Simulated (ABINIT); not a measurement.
# NaCoO2 (R-3m): a self-consistent loop beyond G0W0, cycle by cycle, part 3 of 3

How far does self-consistency move the gap of NaCoO2 (R-3m)?

ABINIT 10.8.3; PBEsol and many-body steps on it, plane waves. Known limits of the many-body steps: not at the basis limit; no spin polarisation; d states lean on the start; coarse k mesh.

So far. Step 10 (evGW, cycle 1): Against G0W0 in ABINIT (4×4×4 mesh, 43 bands, screening to 106.1 eV, Godby-Needs plasmon pole), the gap moves by +0.778 eV. Step 13 (evGW, cycle 2): Against the cycle before, the gap moves by +0.152 eV.

### Step 14. Screening, 4×4×4 mesh, 43 bands, screening to 106.1 eV

This step: RPA screening on PBEsol, plane waves, norm-conserving pseudopotentials.

run.abi

```
acell 3*1.0 Angstrom
rprim 
  1.440684582185 0.831779631315 5.146655142004
  -1.440684582185 0.831779631315 5.146655142004
  0.000000000000 -1.663559262711 5.146655141991
ntypat 3
znucl 11 27 8
natom 4
typat 1 2 3 3
xred 
  0.000000000000 0.000000000000 0.000000000000
  0.500000000000 0.500000000000 0.500000000000
  0.230592940000 0.230592940000 0.230592940000
  0.769407060000 0.769407060000 0.769407060000
pp_dirpath "pseudos"
pseudos "Na.upf, Co.upf, O.upf"
ecut 42
ngkpt 4 4 4
nshiftk 1
shiftk 0 0 0
kptopt 1
chksymbreak 0
istwfk *1
occopt 1
irdwfk 1
optdriver 3
nband 43
ecuteps 3.9
inclvkb 2
awtr 1
symchi 1
gwcalctyp 10
mbpt_sciss 2.015 eV
nqptdm 1
qptdm 
  0 0 0
indata_prefix "in"
outdata_prefix "out"
tmpdata_prefix "tmp"
```

On the command line:

```
$ OMP_NUM_THREADS=1 mpirun -n 8 abinit run.abi > log
```

Numbers of over 12 decimals in the logs are rounded to 6 here.

The program printed:

```text
.Version 10.8.3 of ABINIT. v10.8.2 released Aug 2026.

 Symmetries : space group R-3 m (#166); Bravais hR (rhombohedral)
[... echo of the input left out ...]
== DATASET  1 ==================================================================
-   mpi_nproc: 8, omp_nthreads: 1 (-1 if OMP is not activated)

--- !DatasetInfo
iteration_state: {dtset: 1, }
dimensions: {natom: 4, nkpt: 13, mband: 43, nsppol: 1, nspinor: 1, nspden: 1, mpw: 3268, }
cutoff_energies: {ecut:  42.0, pawecutdg:  -1.0, }
[...]
[... chi0 elements left out ...]
 For q-point:  0.000010 0.000020 0.000030
  dielectric constant =   6.2556
  dielectric constant without local fields =   6.6884

  Average fulfillment of the sum rule on Im[epsilon] for q-point    1 :     28.36  [%]
[... wings left out ...]
== END DATASET(S) ==============================================================
================================================================================

 -outvars: echo values of variables after computation  --------
           etotal      0.0000000000E+00
            nband          43
             nkpt          13
          spgroup         166
 [... the other variables as echoed above ...]

 Calculation completed.
```

It took 4.6 s on 8 MPI ranks of Arm Neoverse V2, shared host; peak memory 1.6 GiB; 36 s of CPU time.

This step gave:

```
ε∞ with local fields, on this mesh, along the program's q direction : 6.256
the same without local fields                                       : 6.688
plasma frequency                                                    : 37.63 eV
plane waves in the screening matrix                                 : 99
```

This screening uses the functional's bands under a rigid shift, the mean opening of the cycle before.

### Step 15. Screening, 4×4×4 mesh, 43 bands, screening to 106.1 eV

This step: RPA screening on PBEsol from quasiparticle energies, plane waves, norm-conserving pseudopotentials.

run.abi: that of step 14 with these lines changed.

```diff
@@ -31,7 +31,18 @@
 symchi 1
+irdqps 1
 gwcalctyp 10
-mbpt_sciss 2.015 eV
-nqptdm 1
+nqptdm 12
 qptdm 
-  0 0 0
+  0.2500000000 0.0000000000 0.0000000000
+  0.5000000000 0.0000000000 0.0000000000
+  0.2500000000 0.2500000000 0.0000000000
+  0.5000000000 0.2500000000 0.0000000000
+  -0.2500000000 0.2500000000 0.0000000000
+  0.5000000000 0.5000000000 0.0000000000
+  0.2500000000 0.2500000000 0.2500000000
+  0.5000000000 0.2500000000 0.2500000000
+  -0.2500000000 0.2500000000 0.2500000000
+  0.5000000000 0.5000000000 0.2500000000
+  -0.2500000000 0.5000000000 0.2500000000
+  0.5000000000 0.5000000000 0.5000000000
 indata_prefix "in"
```

mrgscr.stdin

```
2
merged
q0_SCR
out_SCR
1
```

On the command line:

```
$ OMP_NUM_THREADS=1 mpirun -n 8 abinit run.abi > log; mrgscr < mrgscr.stdin
```

The program printed:

```text
.Version 10.8.3 of ABINIT. v10.8.2 released Aug 2026.

 Symmetries : space group R-3 m (#166); Bravais hR (rhombohedral)
[... echo of the input left out ...]
== DATASET  1 ==================================================================
-   mpi_nproc: 8, omp_nthreads: 1 (-1 if OMP is not activated)

--- !DatasetInfo
iteration_state: {dtset: 1, }
dimensions: {natom: 4, nkpt: 13, mband: 43, nsppol: 1, nspinor: 1, nspden: 1, mpw: 3268, }
cutoff_energies: {ecut:  42.0, pawecutdg:  -1.0, }
[...]
q-point number  1        q = ( 0.250000, 0.000000, 0.000000) [r.l.u.]
--------------------------------------------------------------------------------
[... chi0 elements left out ...]
  Average fulfillment of the sum rule on Im[epsilon] for q-point    2 :     36.96  [%]

--------------------------------------------------------------------------------
  q-point number  2        q = ( 0.500000, 0.000000, 0.000000) [r.l.u.]
--------------------------------------------------------------------------------
[... chi0 elements left out ...]
  Average fulfillment of the sum rule on Im[epsilon] for q-point    3 :     29.22  [%]

 [... 10 further q-points ...]
```

It took 23 s on 8 MPI ranks; peak memory 3 GiB; 3 min of CPU time.

Numbers from this step:

- plasma frequency: 37.63 eV
- plane waves in the screening matrix: 99

This screening reads the quasiparticle levels of the cycle before.

### Step 16. evGW, cycle 3

This step: evGW on PBEsol, plane waves, norm-conserving pseudopotentials.

run.abi: that of step 15 with these lines changed.

```diff
@@ -25,12 +25,10 @@
 irdwfk 1
-optdriver 3
+optdriver 4
 nband 43
-ecuteps 3.9
-inclvkb 2
-awtr 1
-symchi 1
-irdqps 1
 gwcalctyp 10
-nqptdm 12
-qptdm 
+ecutsigx 42
+symsigma 1
+nkptgw 13
+kptgw 
+  0.0000000000 0.0000000000 0.0000000000
   0.2500000000 0.0000000000 0.0000000000
@@ -47,2 +45,20 @@
   0.5000000000 0.5000000000 0.5000000000
+bdgw 
+  11 23
+  11 23
+  11 23
+  11 23
+  11 23
+  11 23
+  11 23
+  11 23
+  11 23
+  11 23
+  11 23
+  11 23
+  11 23
+ecuteps 3.9
+irdscr 1
+ppmodel 1
+irdqps 1
 indata_prefix "in"
```

On the command line:

```
$ OMP_NUM_THREADS=1 mpirun -n 8 abinit run.abi > log
```

The program printed:

```text
.Version 10.8.3 of ABINIT. v10.8.2 released Aug 2026.

 Symmetries : space group R-3 m (#166); Bravais hR (rhombohedral)
[... echo of the input left out ...]
== DATASET  1 ==================================================================
-   mpi_nproc: 8, omp_nthreads: 1 (-1 if OMP is not activated)

--- !DatasetInfo
iteration_state: {dtset: 1, }
dimensions: {natom: 4, nkpt: 13, mband: 43, nsppol: 1, nspinor: 1, nspden: 1, mpw: 3268, }
cutoff_energies: {ecut:  42.0, pawecutdg:  -1.0, }
[...]
.  kptgw no:  3; Maximum DeltaE = (  -0.020   0.002) for band index:  1
[...]
.  kptgw no: 12; Maximum DeltaE = (  -0.014   0.000) for band index:  2
.  kptgw no: 13; Maximum DeltaE = (  -0.018   0.003) for band index:  1

== END DATASET(S) ==============================================================
================================================================================

 -outvars: echo values of variables after computation  --------
           etotal      0.0000000000E+00
            nband          43
             nkpt          13
          spgroup         166
 [... the other variables as echoed above ...]

 Calculation completed.
```

Wall time 84 s (8 MPI ranks); peak memory 6.5 GiB; 11 min of CPU time.

Numbers from this step:

```
quasiparticle gap on the mesh                         : 2.718 eV
gap of the density functional on the mesh             : 0.7864 eV
k of the valence top                                  : 0.5, 0.25, 0.25
k of the conduction bottom                            : 0.5, 0.25, 0.25
least direct quasiparticle gap on the computed points : 2.718 eV
```

Against the cycle before, the gap moves by +0.035 eV.

### Step 17. Screening, 4×4×4 mesh, 43 bands, screening to 106.1 eV

This step: RPA screening on PBEsol, plane waves, norm-conserving pseudopotentials.

run.abi

```
acell 3*1.0 Angstrom
rprim 
  1.440684582185 0.831779631315 5.146655142004
  -1.440684582185 0.831779631315 5.146655142004
  0.000000000000 -1.663559262711 5.146655141991
ntypat 3
znucl 11 27 8
natom 4
typat 1 2 3 3
xred 
  0.000000000000 0.000000000000 0.000000000000
  0.500000000000 0.500000000000 0.500000000000
  0.230592940000 0.230592940000 0.230592940000
  0.769407060000 0.769407060000 0.769407060000
pp_dirpath "pseudos"
pseudos "Na.upf, Co.upf, O.upf"
ecut 42
ngkpt 4 4 4
nshiftk 1
shiftk 0 0 0
kptopt 1
chksymbreak 0
istwfk *1
occopt 1
irdwfk 1
optdriver 3
nband 43
ecuteps 3.9
inclvkb 2
awtr 1
symchi 1
gwcalctyp 10
mbpt_sciss 2.052 eV
nqptdm 1
qptdm 
  0 0 0
indata_prefix "in"
outdata_prefix "out"
tmpdata_prefix "tmp"
```

The program printed:

```text
.Version 10.8.3 of ABINIT. v10.8.2 released Aug 2026.

 Symmetries : space group R-3 m (#166); Bravais hR (rhombohedral)
[... echo of the input left out ...]
== DATASET  1 ==================================================================
-   mpi_nproc: 8, omp_nthreads: 1 (-1 if OMP is not activated)

--- !DatasetInfo
iteration_state: {dtset: 1, }
dimensions: {natom: 4, nkpt: 13, mband: 43, nsppol: 1, nspinor: 1, nspden: 1, mpw: 3268, }
cutoff_energies: {ecut:  42.0, pawecutdg:  -1.0, }
[...]
[... chi0 elements left out ...]
 For q-point:  0.000010 0.000020 0.000030
  dielectric constant =   6.2202
  dielectric constant without local fields =   6.6496

  Average fulfillment of the sum rule on Im[epsilon] for q-point    1 :     28.40  [%]
[... wings left out ...]
== END DATASET(S) ==============================================================
================================================================================

 -outvars: echo values of variables after computation  --------
           etotal      0.0000000000E+00
            nband          43
             nkpt          13
          spgroup         166
 [... the other variables as echoed above ...]

 Calculation completed.
```

Run time: 4.6 s. Hardware: 8 MPI ranks; peak memory 1.6 GiB.

This step gave:

| Item | Value |
| --- | --- |
| ε∞ with local fields, on this mesh, along the program's q direction | 6.220 |
| the same without local fields | 6.650 |
| plasma frequency | 37.63 eV |
| plane waves in the screening matrix | 99 |

This screening uses the functional's bands under a rigid shift, the mean opening of the cycle before.

### Step 18. Screening, 4×4×4 mesh, 43 bands, screening to 106.1 eV

This step: RPA screening on PBEsol from quasiparticle energies, plane waves, norm-conserving pseudopotentials.

run.abi: that of step 17 with these lines changed.

```diff
@@ -31,7 +31,18 @@
 symchi 1
+irdqps 1
 gwcalctyp 10
-mbpt_sciss 2.052 eV
-nqptdm 1
+nqptdm 12
 qptdm 
-  0 0 0
+  0.2500000000 0.0000000000 0.0000000000
+  0.5000000000 0.0000000000 0.0000000000
+  0.2500000000 0.2500000000 0.0000000000
+  0.5000000000 0.2500000000 0.0000000000
+  -0.2500000000 0.2500000000 0.0000000000
+  0.5000000000 0.5000000000 0.0000000000
+  0.2500000000 0.2500000000 0.2500000000
+  0.5000000000 0.2500000000 0.2500000000
+  -0.2500000000 0.2500000000 0.2500000000
+  0.5000000000 0.5000000000 0.2500000000
+  -0.2500000000 0.5000000000 0.2500000000
+  0.5000000000 0.5000000000 0.5000000000
 indata_prefix "in"
```

mrgscr.stdin is that of step 15.

On the command line:

```
$ OMP_NUM_THREADS=1 mpirun -n 8 abinit run.abi > log; mrgscr < mrgscr.stdin
```

The program printed:

```text
.Version 10.8.3 of ABINIT. v10.8.2 released Aug 2026.

 Symmetries : space group R-3 m (#166); Bravais hR (rhombohedral)
[... echo of the input left out ...]
== DATASET  1 ==================================================================
-   mpi_nproc: 8, omp_nthreads: 1 (-1 if OMP is not activated)

--- !DatasetInfo
iteration_state: {dtset: 1, }
dimensions: {natom: 4, nkpt: 13, mband: 43, nsppol: 1, nspinor: 1, nspden: 1, mpw: 3268, }
cutoff_energies: {ecut:  42.0, pawecutdg:  -1.0, }
[...]
q-point number  1        q = ( 0.250000, 0.000000, 0.000000) [r.l.u.]
--------------------------------------------------------------------------------
[... chi0 elements left out ...]
  Average fulfillment of the sum rule on Im[epsilon] for q-point    2 :     37.02  [%]

--------------------------------------------------------------------------------
  q-point number  2        q = ( 0.500000, 0.000000, 0.000000) [r.l.u.]
--------------------------------------------------------------------------------
[... chi0 elements left out ...]
  Average fulfillment of the sum rule on Im[epsilon] for q-point    3 :     29.25  [%]

 [... 10 further q-points ...]
```

Run time: 23 s. Hardware: 8 MPI ranks; peak memory 3 GiB; 3 min of CPU time.

Numbers from this step:

| Property | Result |
| --- | --- |
| plasma frequency | 37.63 eV |
| plane waves in the screening matrix | 99 |

This screening reads the quasiparticle levels of the cycle before.

### Step 19. evGW, cycle 4

This step: evGW on PBEsol, plane waves, norm-conserving pseudopotentials.

run.abi: that of step 18 with these lines changed.

```diff
@@ -25,12 +25,10 @@
 irdwfk 1
-optdriver 3
+optdriver 4
 nband 43
-ecuteps 3.9
-inclvkb 2
-awtr 1
-symchi 1
-irdqps 1
 gwcalctyp 10
-nqptdm 12
-qptdm 
+ecutsigx 42
+symsigma 1
+nkptgw 13
+kptgw 
+  0.0000000000 0.0000000000 0.0000000000
   0.2500000000 0.0000000000 0.0000000000
@@ -47,2 +45,20 @@
   0.5000000000 0.5000000000 0.5000000000
+bdgw 
+  11 23
+  11 23
+  11 23
+  11 23
+  11 23
+  11 23
+  11 23
+  11 23
+  11 23
+  11 23
+  11 23
+  11 23
+  11 23
+ecuteps 3.9
+irdscr 1
+ppmodel 1
+irdqps 1
 indata_prefix "in"
```

On the command line:

```
$ OMP_NUM_THREADS=1 mpirun -n 8 abinit run.abi > log
```

The program printed:

```text
.Version 10.8.3 of ABINIT. v10.8.2 released Aug 2026.

 Symmetries : space group R-3 m (#166); Bravais hR (rhombohedral)
[... echo of the input left out ...]
== DATASET  1 ==================================================================
-   mpi_nproc: 8, omp_nthreads: 1 (-1 if OMP is not activated)

--- !DatasetInfo
iteration_state: {dtset: 1, }
dimensions: {natom: 4, nkpt: 13, mband: 43, nsppol: 1, nspinor: 1, nspden: 1, mpw: 3268, }
cutoff_energies: {ecut:  42.0, pawecutdg:  -1.0, }
[...]
.  kptgw no:  3; Maximum DeltaE = (  -0.002   0.002) for band index:  1
[...]
.  kptgw no: 12; Maximum DeltaE = (  -0.003   0.004) for band index:  1
.  kptgw no: 13; Maximum DeltaE = (  -0.000   0.003) for band index:  1

== END DATASET(S) ==============================================================
================================================================================

 -outvars: echo values of variables after computation  --------
           etotal      0.0000000000E+00
            nband          43
             nkpt          13
          spgroup         166
 [... the other variables as echoed above ...]

 Calculation completed.
```

Elapsed: 83 s, on 8 MPI ranks; peak memory 6.5 GiB.

This step gave:

| Quantity | Value |
| --- | --- |
| quasiparticle gap on the mesh | 2.727 eV |
| gap of the density functional on the mesh | 0.7864 eV |
| k of the valence top | 0.5, 0.25, 0.25 |
| k of the conduction bottom | 0.5, 0.25, 0.25 |
| least direct quasiparticle gap on the computed points | 2.727 eV |

Against the cycle before, the gap moves by +0.009 eV.

### Step 20. Side by side

Times are wall times on 8 MPI ranks of Arm Neoverse V2, shared host, good to a factor of about two. A run's time includes the screening step that it read.

```
           run   mesh  bands  screening cutoff (eV)  DFT gap (eV)  gap on the mesh (eV)  direct (eV)  ε∞ used     time
          G0W0  4×4×4     43                  106.1         0.786                 1.753        1.753    10.34     28 s
evGW0, cycle 1  4×4×4     43                  106.1         0.786                 2.089        2.089    10.34  1.7 min
evGW0, cycle 2  4×4×4     43                  106.1         0.786                 1.957        1.957    10.34  1.7 min
evGW0, cycle 3  4×4×4     43                  106.1         0.786                 1.963        1.963    10.34    100 s
 evGW, cycle 1  4×4×4     43                  106.1         0.786                 2.531        2.531     7.13  1.7 min
 evGW, cycle 2  4×4×4     43                  106.1         0.786                 2.683        2.683     6.41  1.9 min
 evGW, cycle 3  4×4×4     43                  106.1         0.786                 2.718        2.718     6.26  1.9 min
 evGW, cycle 4  4×4×4     43                  106.1         0.786                 2.727        2.727     6.22  1.8 min
```

### Step 21. Summary of results

| Item | Value |
| --- | --- |
| G0W0 | 1.753 eV |
| evGW0, cycle 1 | 2.089 eV |
| evGW0, cycle 2 | 1.957 eV |
| evGW0, cycle 3 | 1.963 eV |
| evGW, cycle 1 | 2.531 eV |
| evGW, cycle 2 | 2.683 eV |
| evGW, cycle 3 | 2.718 eV |
| evGW, cycle 4 | 2.727 eV |
| known limits | not at the basis limit; no spin polarisation; d states lean on the start; coarse k mesh |

In words: Only the bands that the input lists are updated; the others, empty or deep, keep the functional's energies or take a rigid shift. The evGW loop starts from the last levels of evGW0, so its cycles and time come on top of those. evGW0 ends at 1.96 eV, +0.21 eV from G0W0, after 3 cycles that took 3.9 min beside the first screening; the last moved the gap by 0.006 eV. evGW ends at 2.73 eV, +0.97 eV from G0W0, after 4 cycles that took 7.3 min beside the first screening; the last moved the gap by 0.009 eV. The first cycle of evGW0 takes the full correction, without the factor Z, so it overshoots the one-shot value. Bands and cutoff are finite, so the gap is not at the basis limit. The miss can reach some tenths of an eV and take either sign; the mesh is an error of its own. The 4×4×4 mesh is coarse for this cell, which bears on the long-range parts of exchange and screening. In the updated screening the q = 0 part is built from Kohn-Sham bands under a rigid shift, the other q from the quasiparticle levels. The runs have no spin polarisation. For a closed low-spin shell that is the natural state; where a d or f shell is open it is a constraint, and the gap is then not the crystal's own. With d states at the gap, one-shot GW leans hard on its start.

[Paths, hosts, dates, memory and timing lines, banners, echoed tables and standing remarks are left out of the program output.]

[Logs are printed without paths, hosts, clocks, repeated set-up lines and the standing remarks that a program may print on its own settings, such as how far it seeks lower states.]

[Runs of the session that timed out or met a known fault of the program may be left out.]

[Hosts, paths, dates, database ids (printed as entryN), source tags and the programs' standing remarks are cut or masked in the printed files.]

[G0W0 gaps are taken among the corrected bands and points alone; a level outside them can change the order at an edge.]

[Where the unnamed code stands beside ABINIT at settings called matched, ABINIT's density can come from a denser mesh and the files from another edition; pairs whose starting gaps differed by over 0.03 eV were left out, so agreement reads better than it is.]
